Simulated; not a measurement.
**How the geometry moves the gap of InSe (R3m)**

Aim: gaps of InSe (R3m) at the database cell and after a full relaxation.

Main program and level: unnamed code; r2SCAN, HSE06 and G0W0, plane waves, PAW.

The database entry behind the starting cell differs from later determinations by our own check (c about 1.5 % long), so it need not match the best structure at ambient conditions.

## 1. The starting structure

Symmetry: R3m, No. 160, trigonal system. Conventional cell: a = 4.000 Å, b = 4.000 Å, c = 25.320 Å, α = 90.00°, β = 90.00°, γ = 120.00°. In has 3 Se at 2.64 Å and 1 In at 2.82 Å nearest. Nearest to In lie 3 Se at 2.63 Å and 1 In at 2.82 Å. Se has 3 In at 2.64 Å nearest. Se has 3 In at 2.63 Å nearest. Farther neighbours and most contacts between anions are not listed.

The cell and positions come from the Crystallography Open Database and are kept as given unless a step says otherwise. The default PAW set here is soft_2. Its files were made with PBE.

## 2. r2SCAN bands at the given cell

Levels along a band path, at the cheap level, show where the edges lie and whether the meshes to come will hold them.

This step: DFT, r2SCAN, plane waves, PAW.

input.yaml

```yaml
crystal:
  lattice:
    - [2.0, 1.1547005384, 8.44]
    - [-2.0, 1.1547005384, 8.44]
    - [0.0, -2.3094010768, 8.44]
  atoms:
    - { symbol: In, position: [0.0, 0.0, 0.0] }
    - { symbol: In, position: [0.1114, 0.1114, 0.1114] }
    - { symbol: Se, position: [0.6165, 0.6165, 0.6165] }
    - { symbol: Se, position: [0.8281, 0.8281, 0.8281] }
kpoints:
  mp_grid: { grid: [6, 6, 6] }
  band_path:
    path:
      - [[0.0, 0.0, 0.0], [-0.5, -0.5, -0.5], [-0.5, -0.17914517, -0.82085483]]
      - [[-0.17914517, 0.17914517, -0.5], [0.0, 0.0, -0.5], [0.0, 0.0, 0.0], [0.0, 0.33957259, -0.33957259]]
      - [[-0.33957259, 0.0, -0.66042741], [-0.5, 0.0, -0.5], [0.0, 0.0, 0.0]]
    npoints: 10
hamiltonian:
  xc: r2scan
scf:
  occupations: { method: fermi_dirac, width: 0.02 }
  n_extra_bands: 5
output:
  eigenvalues: true
  write_density: true
  write_potential: true
  elf: true
  volumetric_format: npy
```

On the command line:

```console
$ dft run input.yaml --threads 3 --pin off --max-ram 92160MiB --backend cuda --events-out ev --progress --plain --runs-dir out --devices 1 --max-vram 13GiB
```

Numbers of over 12 decimals in the logs are rounded to 6 here.

Log:

```text
basis.fft_grid_basis auto: the FFT boxes are laid along the combinations [[1, -1, 0], [0, 1, 0], [0, -1, 1]] of the cell's own vectors, 4.000, 8.750 and 4.000 Å long. The dense box has 30×64×30 points. Along the cell's own vectors, as sized, it would have 64×64×64, 4.55 times as many. Of the 6 symmetry operations that the crystal satisfies within crystal.symmetry.tolerance (time reversal apart; of a slab, those that  [...]
scf.n_extra_bands = 5 over 29 filled bands (N_el = 58.0): the run solves 34 bands
GPUs: using 1 of 1 available (devices: 1).
Engine: dft, x86_64-unknown-linux-gnu
Pseudopotentials: kind: paw
Pseudopotential: In, paw, valence charge 13, recommended cutoff 500 eV (meta_gga), In.paw
Pseudopotential: Se, paw, valence charge 16, recommended cutoff 500 eV (meta_gga), Se.paw
Functional definition: r2SCAN
  parameter k0 = 0.174
  parameter k1 = 0.065
  parameter a1 = 4.9479
  exchange = r2scan_x(k0 = k0, k1 = k1, a1 = a1)
  correlation = r2scan_c
device memory: the entry about to start is reckoned to put 2.7 GiB on a device that reports 29.4 GiB free (of which the cap on the GPU budget leaves the run 13.0 GiB)
GPU FFT provider: cuFFT
GPU libraries: cuBLAS 13.8.2, cuFFT 12.4.0, cuSOLVER 12.3.4
Crystal: 4 atoms, lattice volume = 116.948 Å³
Basis set: ecut = 500 eV, 2965 PW (Γ), FFT grids on a1−a2, a2, −a2+a3, exchange–correlation on 120×256×120 points (64 copies of the dense FFT grid, shifted against one another)
Bands: 34, of which v1, the nominal top of the filled ones, is band 29 counted from 1 (28 counted from 0)
Symmetry: 6 space group operations
Space group: R3m (ITA 160), of the structure as read, at distance tolerance 4.9e-5 Å
k-points: 32 of 216 (time reversal used)
Non-local potential: In, projectors of the file, l = 0: 2, l = 1: 2, l = 2: 2, l = 3: 2
Non-local potential: Se, projectors of the file, l = 0: 2, l = 1: 2, l = 2: 3, l = 3: 1
PAW form: soft (Blöchl's): semilocal exchange-correlation on the pseudo side does not see the compensation charge
PAW frozen core: In, regenerated for the run's functional (the file was generated under x = pbe(κ = 0.804, μ = 0.219515), c = pbe(β = 0.066725))
PAW frozen core: Se, regenerated for the run's functional (the file was generated under x = pbe(κ = 0.804, μ = 0.219515), c = pbe(β = 0.066725))
PAW one-centre angular grid: In, 590 points (default); XC on 289 of its mesh's 2783 points in the sphere
PAW one-centre angular grid: Se, 590 points (default); XC on 160 Gauss nodes
Initial density: superposition of atomic densities (neutral atoms: chi_scale 0, normalization atom), corrected by the library's trained network
Initial wavefunctions: pseudopotential atomic-orbital guess
GPU buffer pool allocated for 57600 grid points (all kernels)
GPU transforms: local potential and band sums: pruned to the plane-wave sphere, on 30×64×30
Functional: x = r2scan, c = r2scan; τ floored in thin density (d = 2e-4 eV/Å³)
SCF iter   1: F=—  HF=-22182.573568 eV  |F-HF|=—  |Δ(HF+E_count)|=         —  Δρ=5.84e-3  dr2=3.03e-2  dr2_τ=1.59e-2  ethr=1.77e-3  ⟨swp⟩=7.1  Hψ=4961  notcnv=0
preconditioner: auto → Resta (q_TF=auto, 2.427 Å⁻¹)  ε∞=3.2  [insulator: Δε(μ)=0.846 eV  Ē_g=14.315 eV  σ=0.020 eV  W_gap=1.00  n_scr=30 (ndim 8)  ℏωp=21.2 eV  f_vac=0.086  D(μ)=0.00/eV (n_scr^D=0)  ε∞_Penn≈3.2]
SCF iter   2: F=—  HF=-22182.587753 eV  |F-HF|=—  |Δ(HF+E_count)|=   1.42e-2  Δρ=2.57e-3  dr2=5.53e-3  dr2_τ=2.02e-4  ethr=5.22e-5  ⟨swp⟩=3.1  Hψ=2275  notcnv=0
SCF iter   3: F=—  HF=-22182.587977 eV  |F-HF|=—  |Δ(HF+E_count)|=   2.25e-4  Δρ=6.32e-4  dr2=4.33e-4  dr2_τ=1.45e-5  ethr=9.53e-6  ⟨swp⟩=2.0  Hψ=1856  notcnv=0
SCF iter   4: F=—  HF=-22182.588137 eV  |F-HF|=—  |Δ(HF+E_count)|=   1.60e-4  Δρ=1.85e-4  dr2=4.38e-5  dr2_τ=1.53e-6  ethr=7.46e-7  ⟨swp⟩=2.0  Hψ=1978  notcnv=0
SCF iter   5: F=—  HF=-22182.588157 eV  |F-HF|=—  |Δ(HF+E_count)|=   2.01e-5  Δρ=5.26e-5  dr2=5.43e-6  dr2_τ=1.14e-7  ethr=7.54e-8  ⟨swp⟩=2.0  Hψ=1956  notcnv=0
SCF iter   6: F=—  HF=-22182.588158 eV  |F-HF|=—  |Δ(HF+E_count)|=   1.69e-6  Δρ=1.71e-5  dr2=7.04e-7  dr2_τ=1.49e-8  ethr=9.36e-9  ⟨swp⟩=2.0  Hψ=1312  notcnv=0
SCF iter   7: F=-22182.588159 eV  HF=-22182.588159 eV  |F-HF|=2.01e-8  |Δ(HF+E_count)|=   2.80e-7  Δρ=4.93e-6  dr2=3.80e-8  dr2_τ=3.11e-9  ethr=1.72e-10  ⟨swp⟩=4.1  Hψ=3272  notcnv=0
SCF 1 converged in 7 iterations: F = -22182.588159 eV  dr2 = 3.80e-8
[...]
device memory: the entry about to start is reckoned to put 2.3 GiB on a device that reports 33.5 GiB free (of which the cap on the GPU budget leaves the run 13.0 GiB)
NSCF: frozen V_eff on 73 k-points
SCF converged after 7 iterations
Free energy (F): -22182.588159 eV
Harris-Foulkes:  -22182.588159 eV  (|F-HF|=2.01e-8)
Internal energy: -22182.588159 eV  (E = F + TS)
E sigma→0 (E₀):  -22182.588159 eV
Fermi energy:    7.483713 eV
--- Per-component energies (eV) ---
  E_band       = -954.988851
  E_kinetic    = 723.359166
  E_local      = -7923.649321  (includes V_loc(G=0)·N_el)
  E_nonlocal   = -454.860343
  E_hartree    = 3656.146385
  E_xc         = -598.072547
  E_vxc        = -424.260801  (∫ρ·V_xc dr)
  E_paw        = -12219.708830  (= ΣΔE_a)
  E_vpaw       = -213.019458  (= ΣTr[D̂ρ^β])
  E_aug_tail   = -0.000403  (compensation charges beyond the density's cutoff)
  E_vtau       = 25.152276  (kinetic-family band-sum trace: ∫τ·v_τ [+ j·A + Jᵃ·Aᵃ] dr)
  E_ewald      = -5364.203816
  E_core_change = -1.598449  (= ΣΔE_core)
  E_smearing   = -0.000000  (= −TS)
  E_closure    = -0.000000  (closes the sum)
  Σ components = -22182.588159   (vs F -22182.588159, Δ=0.00e0)
--- Band table (eV; the first three rows and the last of 32) ---
  k-point 0: bands = [... 25 lower, 5.6815, 5.6815, 5.7746, 5.7746, 9.1061, 9.6370, 11.7993, 11.7993, ... 1 higher]
  k-point 1: bands = [... 25 lower, 5.1352, 5.3546, 5.4886, 5.9777, 9.5446, 10.1889, 11.2051, 12.0308, ... 1 higher]
  k-point 2: bands = [... 25 lower, 4.8392, 4.8743, 4.9640, 5.8225, 8.8927, 9.4367, 11.2040, 11.6920, ... 1 higher]
  k-point 31: bands = [... 25 lower, 5.6113, 5.8510, 5.8510, 7.0503, 7.9172, 9.6821, 11.7170, 11.7170, ... 1 higher]
```

The job ended after 7.2 s (1 × NVIDIA H100 80GB HBM3 (shared by 6 runs) with 3 threads of AMD EPYC 7R13 (Zen 3), shared host; peak memory 1.1 GiB; 8.9 s of CPU time).

Reading the cycles: dr2 is the Hartree energy of the density residual (eV), the measure of convergence; HF is the Harris–Foulkes estimate of the energy, which meets the free energy F at convergence.

Numbers from this step:

* filled bands: 29
* gap: 0.8669 eV
* valence top at: T
* conduction bottom at: T
* least direct gap: 0.8669 eV

The gap is direct, at (-0.500, -0.500, -0.500).

## 3. The relaxed cell

Cell and ions were relaxed with r2SCAN; that run is not shown. It left this cell:

It takes space group R3m (No. 160, trigonal). Conventional cell: a = 4.045 Å, b = 4.045 Å, c = 26.026 Å, α = 90.00°, β = 90.00°, γ = 120.00°. Nearest to In lie 3 Se at 2.65 Å and 1 In at 2.80 Å. Nearest to Se lie 3 In at 2.65 Å. Nearest to Se lie 3 In at 2.65 Å. Farther neighbours and most contacts between anions are not listed.

## 4. r2SCAN at the relaxed cell

The cell differs from the one that the last finished run ended in (a 8.750 → 8.984 Å, b 8.750 → 8.984 Å, c 8.750 → 8.984 Å, α 26.4 → 26.0°, β 26.4 → 26.0°, γ 26.4 → 26.0°).

input.yaml, the sections that differ from step 2:

```yaml
crystal:
  lattice:
    - [2.0226939489, 1.1678028959, 8.6753663228]
    - [-2.0226939489, 1.1678028959, 8.6753663228]
    - [0.0, -2.3356057918, 8.6753663228]
  atoms:
    - { symbol: In, position: [0.0019069871, 0.0019069871, 0.0019069871] }
    - { symbol: In, position: [0.1094202754, 0.1094202754, 0.1094202754] }
    - { symbol: Se, position: [0.6202888209, 0.6202888209, 0.6202888209] }
    - { symbol: Se, position: [0.8243839166, 0.8243839166, 0.8243839166] }
# kpoints, hamiltonian, scf, output: as in step 2
```

Log:

```text
[...]
GPUs: using 1 of 1 available (devices: 1).
[...]
GPU FFT provider: cuFFT
GPU libraries: cuBLAS 13.8.2, cuFFT 12.4.0, cuSOLVER 12.3.4
Crystal: 4 atoms, lattice volume = 122.953 Å³
Basis set: ecut = 500 eV, 3175 PW (Γ), FFT grids on a1−a2, a2, −a2+a3, exchange–correlation on 120×288×120 points (64 copies of the dense FFT grid, shifted against one another)
[...]
--- Band table (eV; the first three rows and the last of 32) ---
  k-point 0: bands = [... 25 lower, 5.0756, 5.0935, 5.0935, 5.0977, 8.2030, 8.8958, 11.0293, 11.0293, ... 1 higher]
  k-point 1: bands = [... 25 lower, 4.4638, 4.7618, 4.8180, 5.4404, 8.7826, 9.4558, 10.4404, 11.2667, ... 1 higher]
  k-point 2: bands = [... 25 lower, 4.2303, 4.2665, 4.3120, 5.2458, 8.2858, 8.7523, 10.6602, 10.9885, ... 1 higher]
  k-point 31: bands = [... 25 lower, 4.9985, 5.1747, 5.1747, 6.3314, 7.2393, 8.9289, 10.9767, 10.9767, ... 1 higher]
[key lines of the parts left out:]
SCF converged after 7 iterations
Free energy (F): -22182.612076 eV
Fermi energy:    6.785348 eV
```

Elapsed: 8.7 s, on 1 × NVIDIA H100 80GB HBM3 (shared by 6 runs) with 3 threads; peak memory 1.1 GiB; 7.2 s of CPU time.

Numbers from this step:

- gap: 0.9079 eV
- valence top at: T
- conduction bottom at: T
- least direct gap: 0.9079 eV

The gap is direct, at (-0.500, -0.500, -0.500).

## 5. HSE06 at the relaxed cell

The screened hybrid is the usual rung above semilocal functionals: a quarter of exact exchange, cut off beyond a few ångström.

This step: DFT, HSE06, plane waves, PAW.

input.yaml, the sections that differ from step 4:

```yaml
kpoints:
  mp_grid: { grid: [4, 4, 4] }
  band_path:
    path:
      - [0.0, 0.0, 0.0]
      - [-0.5, -0.5, -0.5]
      - [-0.5, -0.17914517, -0.82085483]
      - [-0.17914517, 0.17914517, -0.5]
      - [0.0, 0.0, -0.5]
      - [0.0, 0.33957259, -0.33957259]
      - [-0.33957259, 0.0, -0.66042741]
      - [-0.5, 0.0, -0.5]
    npoints: 1
hamiltonian:
  xc: hse06
scf:
  occupations: { method: fixed }
  n_extra_bands: 5
# crystal, output: as in step 4
```

Log:

```text
[...]
GPUs: using 1 of 1 available (devices: 1).
[...]
davidson cushion auto → on  (no smearing: the cushion is to keep the highest requested band from converging to the state above it; pin scf.eigensolver.cushion to override)
[...]
GPU FFT provider: cuFFT
GPU libraries: cuBLAS 13.8.2, cuFFT 12.4.0, cuSOLVER 12.3.4
Crystal: 4 atoms, lattice volume = 122.953 Å³
Basis set: ecut = 420 eV, 2411 PW (Γ), FFT grids on a1−a2, a2, −a2+a3
[...]
Fermi energy:    6.154817 eV
[...]
--- Band table (eV; the first three rows and the last of 13) ---
  k-point 0: bands = [... 25 lower, 4.8228, 4.8418, 4.8418, 4.8676, 8.4107, 9.0080, 11.3440, 11.3440, ... 1 higher]
  k-point 1: bands = [... 25 lower, 3.9499, 4.2107, 4.2706, 5.2353, 8.9329, 9.1627, 11.1303, 11.2552, ... 1 higher]
  k-point 2: bands = [... 25 lower, 3.7461, 3.7597, 3.7834, 4.4714, 8.1460, 8.8632, 10.6641, 10.9354, ... 1 higher]
  k-point 12: bands = [... 25 lower, 4.7414, 4.9274, 4.9274, 6.1548, 7.3843, 9.0716, 11.2855, 11.2855, ... 1 higher]
[key lines of the parts left out:]
Free energy (F): -22146.896568 eV
```

It took 30 s on 1 × NVIDIA H100 80GB HBM3 (shared by 6 runs) with 3 threads; peak memory 1.7 GiB.

Numbers from this step:

```yaml
gap: 1.230 eV
valence_top_at: T
conduction_bottom_at: T
least_direct_gap: 1.230 eV
```

The gap stands +0.32 eV against r2SCAN.

## 6. G0W0 at the relaxed cell

G0W0 replaces the xc potential by the self-energy, built once from these orbitals. Only a window of levels is corrected, while the sums run over the empty bands that the input names.

This step: G0W0 on r2SCAN, plane waves, PAW.

input.yaml

```yaml
crystal:
  lattice:
    - [2.0226939489, 1.1678028959, 8.6753663228]
    - [-2.0226939489, 1.1678028959, 8.6753663228]
    - [0.0, -2.3356057918, 8.6753663228]
  atoms:
    - { symbol: In, position: [0.0019069871, 0.0019069871, 0.0019069871] }
    - { symbol: In, position: [0.1094202754, 0.1094202754, 0.1094202754] }
    - { symbol: Se, position: [0.6202888209, 0.6202888209, 0.6202888209] }
    - { symbol: Se, position: [0.8243839166, 0.8243839166, 0.8243839166] }
kpoints:
  mp_grid: { grid: [4, 4, 4] }
hamiltonian:
  xc: r2scan
scf:
  occupations: { method: fixed }
gw:
  n_empty_bands: 367
  ecut_chi: 120
  qp_bands: [v2, c2]
  qp_kpoints: band_edges
  screening: { model: contour_deformation }
```

Log:

```text
GPUs: using 1 of 1 available (devices: 1).
[...]
GPU FFT provider: cuFFT
GPU libraries: cuBLAS 13.8.2, cuFFT 12.4.0, cuSOLVER 12.3.4
Crystal: 4 atoms, lattice volume = 122.953 Å³
Basis set: ecut = 500 eV, 3175 PW (Γ), exchange–correlation on 288×288×288 points (64 copies of the dense FFT grid, shifted against one another)
Bands: 35, of which v1, the nominal top of the filled ones, is band 29 counted from 1 (28 counted from 0)
[...]
1    31      8.9116    -9.6744    -3.7607   -13.7075  0.7852     9.1849     9.1840  root
[...]
12    28      5.1905   -18.2055     1.7206   -16.0577  0.7634     4.7612     4.7632  root
    12    29      6.3425   -16.3385     0.8873   -15.0387  0.7783     5.9299     5.9301  root
    12    30      7.2475    -9.9422    -3.2428   -13.3219  0.8038     7.3844     7.3844  root
    12    31      8.9367    -7.9218    -3.9312   -11.9994  0.7971     9.0833     9.0830  root
[key lines of the parts left out:]
SCF converged after 7 iterations
Free energy (F): -22182.552611 eV
Fermi energy:    6.342538 eV
```

The job ended after 47 s (1 × NVIDIA H100 80GB HBM3 (shared by 6 runs) with 3 threads; peak memory 2.7 GiB).

This step gave:

```
bands summed                                 : 396
RPA ε∞ on this mesh (eigenvalues)            : 7.696, 7.696, 7.980
plane waves in the screening matrix          : 381
G0W0 gap on the mesh                         : 1.454 eV
k of the valence top                         : -0.5, -0.5, -0.5
k of the conduction bottom                   : -0.5, -0.5, -0.5
starting gap on the mesh                     : 0.9050 eV
least direct G0W0 gap on the computed points : 1.454 eV
```

The gap on the mesh goes from 0.90 eV to 1.45 eV, a correction of +0.55 eV. Between the two edge states, bare exchange in place of the xc potential would open the gap by 4.68 eV, and correlation takes back 4.13 eV.

## 7. G0W0 at the given cell

input.yaml

```yaml
crystal:
  lattice:
    - [2.0, 1.1547005384, 8.44]
    - [-2.0, 1.1547005384, 8.44]
    - [0.0, -2.3094010768, 8.44]
  atoms:
    - { symbol: In, position: [0.0, 0.0, 0.0] }
    - { symbol: In, position: [0.1114, 0.1114, 0.1114] }
    - { symbol: Se, position: [0.6165, 0.6165, 0.6165] }
    - { symbol: Se, position: [0.8281, 0.8281, 0.8281] }
kpoints:
  mp_grid: { grid: [4, 4, 4] }
hamiltonian:
  xc: r2scan
scf:
  occupations: { method: fixed }
gw:
  n_empty_bands: 349
  ecut_chi: 120
  qp_bands: [v2, c2]
  qp_kpoints: band_edges
  screening: { model: contour_deformation }
```

Log:

```text
GPUs: using 1 of 1 available (devices: 1).
[...]
GPU FFT provider: cuFFT
GPU libraries: cuBLAS 13.8.2, cuFFT 12.4.0, cuSOLVER 12.3.4
Crystal: 4 atoms, lattice volume = 116.948 Å³
Basis set: ecut = 500 eV, 2965 PW (Γ), exchange–correlation on 256×256×256 points (64 copies of the dense FFT grid, shifted against one another)
Bands: 35, of which v1, the nominal top of the filled ones, is band 29 counted from 1 (28 counted from 0)
[...]
2    31      9.3540    -9.6547    -3.7942   -13.6887  0.7838     9.5950     9.5938  root
[...]
12    28      5.8666   -18.3293     1.7385   -16.1895  0.7635     5.4622     5.4653  root
    12    29      7.0613   -16.3134     0.8499   -15.0772  0.7786     6.6735     6.6751  root
    12    30      7.9252   -10.1624    -3.3090   -13.6002  0.8012     8.0541     8.0540  root
    12    31      9.6901    -8.0609    -4.0084   -12.2070  0.7941     9.8280     9.8277  root
[key lines of the parts left out:]
SCF converged after 7 iterations
Free energy (F): -22182.526813 eV
Fermi energy:    7.061300 eV
```

It took 59 s on 1 × NVIDIA H100 80GB HBM3 (shared by 6 runs) with 3 threads; peak memory 2.3 GiB.

This step gave:

* bands summed: 378
* RPA ε∞ on this mesh (eigenvalues): 7.956, 7.956, 10.49
* plane waves in the screening matrix: 363
* G0W0 gap on the mesh: 1.379 eV
* k of the valence top: -0.5, -0.5, -0.5
* k of the conduction bottom: -0.5, -0.5, -0.5
* starting gap on the mesh: 0.8639 eV
* least direct G0W0 gap on the computed points: 1.379 eV

The gap on the mesh goes from 0.86 eV to 1.38 eV, a correction of +0.52 eV. Between the two edge states, bare exchange in place of the xc potential would open the gap by 4.67 eV, and correlation takes back 4.16 eV.

## 8. Together

G0W0 rows are gaps on the mesh, lowered by the amount that the mesh misses the start's edges, a rough step that assumes the same correction there.

| level | given cell (eV) | relaxed cell (eV) | change (eV) |
| --- | --- | --- | --- |
| r2SCAN | 0.87 | 0.91 | +0.04 |
| HSE06 | - | 1.23 | - |
| G0W0@r2SCAN | 1.38 | 1.45 | +0.08 |

## 9. Outcome

| Quantity | Value |
| --- | --- |
| volume change | +5.1 % |
| r2SCAN, given cell | 0.87 eV |
| r2SCAN, relaxed cell | 0.91 eV |
| HSE06, relaxed cell | 1.23 eV |
| G0W0@r2SCAN, relaxed cell | 1.45 eV |
| G0W0@r2SCAN, given cell | 1.38 eV |
| known limits | not at the basis limit; no spin-orbit coupling |

In words: Relaxation changes the volume by +5.1 % and the gap by +0.04 eV (r2SCAN) and +0.08 eV (G0W0@r2SCAN). Bands and cutoff are finite, so the gap is not at the basis limit. The miss can reach some tenths of an eV and take either sign; the mesh is an error of its own. The many-body steps are scalar-relativistic: spin-orbit coupling is not in them.

[Paths, hosts, dates, memory and timing lines, banners, echoed tables and standing remarks are left out of the program output.]

[Logs are printed without paths, hosts, clocks, repeated set-up lines and the standing remarks that a program may print on its own settings, such as how far it seeks lower states.]

[Runs of the session that timed out or met a known fault of the program may be left out.]

[Cells called generated may have been cut or substituted from an entry of the Crystallography Open Database or the Materials Project.]

[Hosts, paths, dates, database ids (printed as entryN), source tags and the programs' standing remarks are cut or masked in the printed files.]
